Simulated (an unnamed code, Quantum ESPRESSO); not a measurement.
# Polarisability and absorbance of two-dimensional MoS2, part 2 of 4

A sheet has no bulk dielectric constant, so the results for MoS2 are given per area. The cell is first relaxed with the unnamed code.

Quantum ESPRESSO 7.5; DFT, PBE, plane waves with norm-conserving potentials (PseudoDojo), scalar-relativistic, independent-particle optical response without local fields and without the non-local commutator.

So far: The structure; Relaxation.

## 3. Ground state

First the ground state: is it a metal or has it a gap?

This step: DFT, PBE, plane waves with norm-conserving potentials (PseudoDojo), scalar-relativistic, ground state (Quantum ESPRESSO 7.5).

The cell differs from the one that the last finished run ended in (c 29.962 → 19.081 Å).

Input file scf.in:

```
&control
  calculation = 'scf'
  prefix = 'x'
  outdir = './tmp'
  pseudo_dir = './'
  verbosity = 'high'
/
&system
  ibrav = 0
  nat = 3
  ntyp = 2
  ecutwfc = 70
  occupations = 'smearing'
  smearing = 'fd'
  degauss = 0.003675
  nbnd = 17
/
&electrons
  conv_thr = 1e-09
  electron_maxstep = 100
/
ATOMIC_SPECIES
  Mo 1.0 Mo.upf
  S 1.0 S.upf
CELL_PARAMETERS angstrom
  3.184740880509 -0.000000000029 0.000000000000
  1.592370440280 2.758066506978 0.000000000000
  0.000000000000 0.000000000000 19.081150000000
ATOMIC_POSITIONS crystal
  Mo 0.666666666667 0.666666666667 0.500000000000
  S 1.000000000000 1.000000000000 0.418101059400
  S 1.000000000000 1.000000000000 0.581898940600
K_POINTS automatic
  8 8 1 0 0 0
```

Started as:

```bash
$ mpirun -n 4 pw.x -nk 4 -in scf.in
```

Log:

```text
for quantum simulation of materials; please cite

     using ibrav=0 with symmetry is DISCOURAGED, use correct ibrav instead

     G-vector sticks info
     --------------------
     sticks:   dense  smooth     PW     G-vecs:    dense   smooth      PW
     Sum         691     691    211                89287    89287   14703

     Using Slab Decomposition

     bravais-lattice index     =            0
     lattice parameter (alat)  =       6.0183  a.u.
     unit-cell volume          =    1131.0453 (a.u.)^3
     number of atoms/cell      =            3
     number of atomic types    =            2
     number of electrons       =        26.00
     number of Kohn-Sham states=           17
     kinetic-energy cutoff     =      70.0000  Ry
     charge density cutoff     =     280.0000  Ry
     scf convergence threshold =      1.0E-09
     mixing beta               =       0.7000
     number of iterations used =            8  plain     mixing
     Exchange-correlation= PBE
                           (   1   4   3   4   0   0   0)

     celldm(1)=   6.018288  celldm(2)=   0.000000  celldm(3)=   0.000000
     celldm(4)=   0.000000  celldm(5)=   0.000000  celldm(6)=   0.000000

     crystal axes: (cart. coord. in units of alat)
               a(1) = (   1.000000  -0.000000   0.000000 )
               a(2) = (   0.500000   0.866025   0.000000 )
               a(3) = (   0.000000   0.000000   5.991429 )

     reciprocal axes: (cart. coord. in units 2 pi/alat)
               b(1) = (  1.000000 -0.577350  0.000000 )
               b(2) = (  0.000000  1.154701 -0.000000 )
               b(3) = ( -0.000000  0.000000  0.166905 )

     ./Mo.upf
     Pseudo is Norm-conserving + core correction, Zval = 14.0
     Generated using ONCVPSP code by D. R. Hamann
     Using radial grid of 1640 points,  6 beta functions with:
                l(1) =   0
                l(2) =   0
                l(3) =   1
                l(4) =   1
                l(5) =   2
                l(6) =   2

     ./S.upf
     Pseudo is Norm-conserving + core correction, Zval =  6.0
     Generated using ONCVPSP code by D. R. Hamann
     Using radial grid of 1146 points,  6 beta functions with:
                l(1) =   0
                l(2) =   0
                l(3) =   1
                l(4) =   1
                l(5) =   2
                l(6) =   2

     atomic species   valence    mass     pseudopotential
     Mo               14.00     1.00000     Mo( 1.00)
     S                 6.00     1.00000     S ( 1.00)

     12 Sym. Ops. (no inversion) found

                                    s                        frac. trans.

     [... symmetry matrices left out ...]
   Cartesian axes

     site n.     atom                  positions (alat units)
         1        Mo     tau(   1) = (   1.0000000   0.5773503   2.9957147  )
         2        S      tau(   2) = (   1.5000000   0.8660254   2.5050230  )
         3        S      tau(   3) = (   1.5000000   0.8660254   3.4864064  )

   Crystallographic axes

     site n.     atom                  positions (cryst. coord.)
         1        Mo     tau(   1) = (  0.6666667  0.6666667  0.5000000  )
         2        S      tau(   2) = (  1.0000000  1.0000000  0.4181011  )
         3        S      tau(   3) = (  1.0000000  1.0000000  0.5818989  )

     number of k points=    10  Fermi-Dirac smearing, width (Ry)=  0.0037
                       cart. coord. in units 2pi/alat
        k(    1) = (   0.0000000   0.0000000   0.0000000), wk =   0.0312500
        k(    2) = (   0.0000000   0.1443376   0.0000000), wk =   0.1875000
        k(    3) = (   0.0000000   0.2886751   0.0000000), wk =   0.1875000
        k(    4) = (   0.0000000   0.4330127   0.0000000), wk =   0.1875000
        k(    5) = (  -0.0000000  -0.5773503   0.0000000), wk =   0.0937500
        k(    6) = (   0.1250000   0.2165064   0.0000000), wk =   0.1875000
        k(    7) = (   0.1250000   0.3608439   0.0000000), wk =   0.3750000
        k(    8) = (   0.1250000  -0.6495191   0.0000000), wk =   0.3750000
        k(    9) = (   0.2500000  -0.7216878   0.0000000), wk =   0.1875000
        k(   10) = (   0.2500000  -0.5773503   0.0000000), wk =   0.1875000

                       cryst. coord.
        k(    1) = (   0.0000000   0.0000000   0.0000000), wk =   0.0312500
        k(    2) = (  -0.0000000   0.1250000   0.0000000), wk =   0.1875000
        k(    3) = (  -0.0000000   0.2500000   0.0000000), wk =   0.1875000
        k(    4) = (  -0.0000000   0.3750000   0.0000000), wk =   0.1875000
        k(    5) = (   0.0000000  -0.5000000   0.0000000), wk =   0.0937500
        k(    6) = (   0.1250000   0.2500000   0.0000000), wk =   0.1875000
        k(    7) = (   0.1250000   0.3750000   0.0000000), wk =   0.3750000
        k(    8) = (   0.1250000  -0.5000000   0.0000000), wk =   0.3750000
        k(    9) = (   0.2500000  -0.5000000   0.0000000), wk =   0.1875000
        k(   10) = (   0.2500000  -0.3750000   0.0000000), wk =   0.1875000

     Dense  grid:    89287 G-vectors     FFT dimensions: (  36,  36, 200)

     Initial potential from superposition of free atoms

     starting charge      25.9985, renormalised to      26.0000

     negative rho (up, down):  3.918E-05 0.000E+00
     Starting wfcs are   18 randomized atomic wfcs

     Self-consistent Calculation

     iteration #  1     ecut=    70.00 Ry     beta= 0.70
     Davidson diagonalization with overlap

------------------
     ethr =  1.00E-02,  avg # of iterations =  3.0

     total energy              =    -184.62827396 Ry
     estimated scf accuracy    <       0.45821940 Ry

     iteration #  2     ecut=    70.00 Ry     beta= 0.70
     Davidson diagonalization with overlap

------------------
     ethr =  1.76E-03,  avg # of iterations =  3.1

     total energy              =    -184.01855687 Ry
     estimated scf accuracy    <       6.43702299 Ry

     iteration #  3     ecut=    70.00 Ry     beta= 0.70
     Davidson diagonalization with overlap

------------------
     ethr =  1.76E-03,  avg # of iterations =  2.9

     total energy              =    -184.89512250 Ry
     estimated scf accuracy    <       0.06776149 Ry

     iteration #  4     ecut=    70.00 Ry     beta= 0.70
     Davidson diagonalization with overlap

------------------
     ethr =  2.61E-04,  avg # of iterations =  1.5

     total energy              =    -184.89764835 Ry
     estimated scf accuracy    <       0.01051474 Ry

     iteration #  5     ecut=    70.00 Ry     beta= 0.70
     Davidson diagonalization with overlap

------------------
     ethr =  4.04E-05,  avg # of iterations =  2.0

     total energy              =    -184.89936218 Ry
     estimated scf accuracy    <       0.00009295 Ry

     iteration #  6     ecut=    70.00 Ry     beta= 0.70
     Davidson diagonalization with overlap

------------------
     ethr =  3.57E-07,  avg # of iterations =  5.0

     total energy              =    -184.89942410 Ry
     estimated scf accuracy    <       0.00000384 Ry

     iteration #  7     ecut=    70.00 Ry     beta= 0.70
     Davidson diagonalization with overlap

------------------
     ethr =  1.48E-08,  avg # of iterations =  3.5

     total energy              =    -184.89942530 Ry
     estimated scf accuracy    <       0.00000007 Ry

     iteration #  8     ecut=    70.00 Ry     beta= 0.70
     Davidson diagonalization with overlap

------------------
     ethr =  2.60E-10,  avg # of iterations =  4.1

     total energy              =    -184.89942534 Ry
     estimated scf accuracy    <          7.4E-09 Ry

     iteration #  9     ecut=    70.00 Ry     beta= 0.70
     Davidson diagonalization with overlap

------------------
     ethr =  2.87E-11,  avg # of iterations =  2.2

     End of self-consistent calculation

          k = 0.0000 0.0000 0.0000 ( 11077 PWs)   bands (ev):

   -61.6253 -35.7613 -35.5543 -35.5543 -14.8125 -13.5111  -6.3302  -3.3437
    -3.3437  -2.4991  -2.2406  -2.2406  -0.7350   2.0187   2.0187   2.2645
     2.2645

     occupation numbers
     1.0000   1.0000   1.0000   1.0000   1.0000   1.0000   1.0000   1.0000
     1.0000   1.0000   1.0000   1.0000   1.0000   0.0000   0.0000   0.0000
     0.0000

          k = 0.0000 0.1443 0.0000 ( 11118 PWs)   bands (ev):

   -61.6199 -35.7504 -35.6096 -35.5669 -14.5870 -13.4183  -6.0800  -3.8154
    -3.3115  -3.1091  -2.5786  -1.8060  -0.8736   1.7561   1.8164   2.0255
     2.3872

     occupation numbers
     1.0000   1.0000   1.0000   1.0000   1.0000   1.0000   1.0000   1.0000
     1.0000   1.0000   1.0000   1.0000   1.0000   0.0000   0.0000   0.0000
     0.0000

          k = 0.0000 0.2887 0.0000 ( 11174 PWs)   bands (ev):

   -61.6068 -35.7409 -35.7242 -35.5972 -13.9928 -13.1754  -5.7099  -4.5388
    -4.2924  -3.2155  -2.5228  -2.0538  -1.4510   1.4354   1.6152   2.1572
     3.0295

     occupation numbers
     1.0000   1.0000   1.0000   1.0000   1.0000   1.0000   1.0000   1.0000
     1.0000   1.0000   1.0000   1.0000   1.0000   0.0000   0.0000   0.0000
     0.0000

     [... further k points left out ...]

     the Fermi energy is     0.1512 ev

!    total energy              =    -184.89942534 Ry
     estimated scf accuracy    <          2.8E-10 Ry
     smearing contrib. (-TS)   =      -0.00000000 Ry
     internal energy E=F+TS    =    -184.89942534 Ry

     The total energy is F=E-TS. E is the sum of the following terms:
     one-electron contribution =   -1040.40905896 Ry
     hartree contribution      =     520.78714879 Ry
     xc contribution           =     -33.33772276 Ry
     ewald contribution        =     368.06020759 Ry

     convergence has been achieved in   9 iterations

     XML data file, charge density, pseudopotentials, collected wavefunctions

                                        0.00s GPU  (     112 calls)

=------------------------------------------------------------------------------=
   JOB DONE.
=------------------------------------------------------------------------------=
```

Hardware: 4 MPI ranks of Arm Neoverse V2, shared host.

This step gave:

```
total energy           : -184.9 Ry
gap on the k-mesh      : 1.837 eV
direct gap on the mesh : 1.984 eV
```

There is a gap, 1.84 eV on this mesh (points off the mesh can give less), so no carriers' term is needed.

[end of part 2 of 4]

[Machine, clock, banner and «Message from routine» lines are left out of the logs.]

[Logs are printed without paths, hosts, clocks, repeated set-up lines and the standing remarks that a program may print on its own settings, such as how far it seeks lower states.]

[Hosts, paths, dates, database ids (printed as entryN), source tags and the programs' standing remarks are cut or masked in the printed files.]
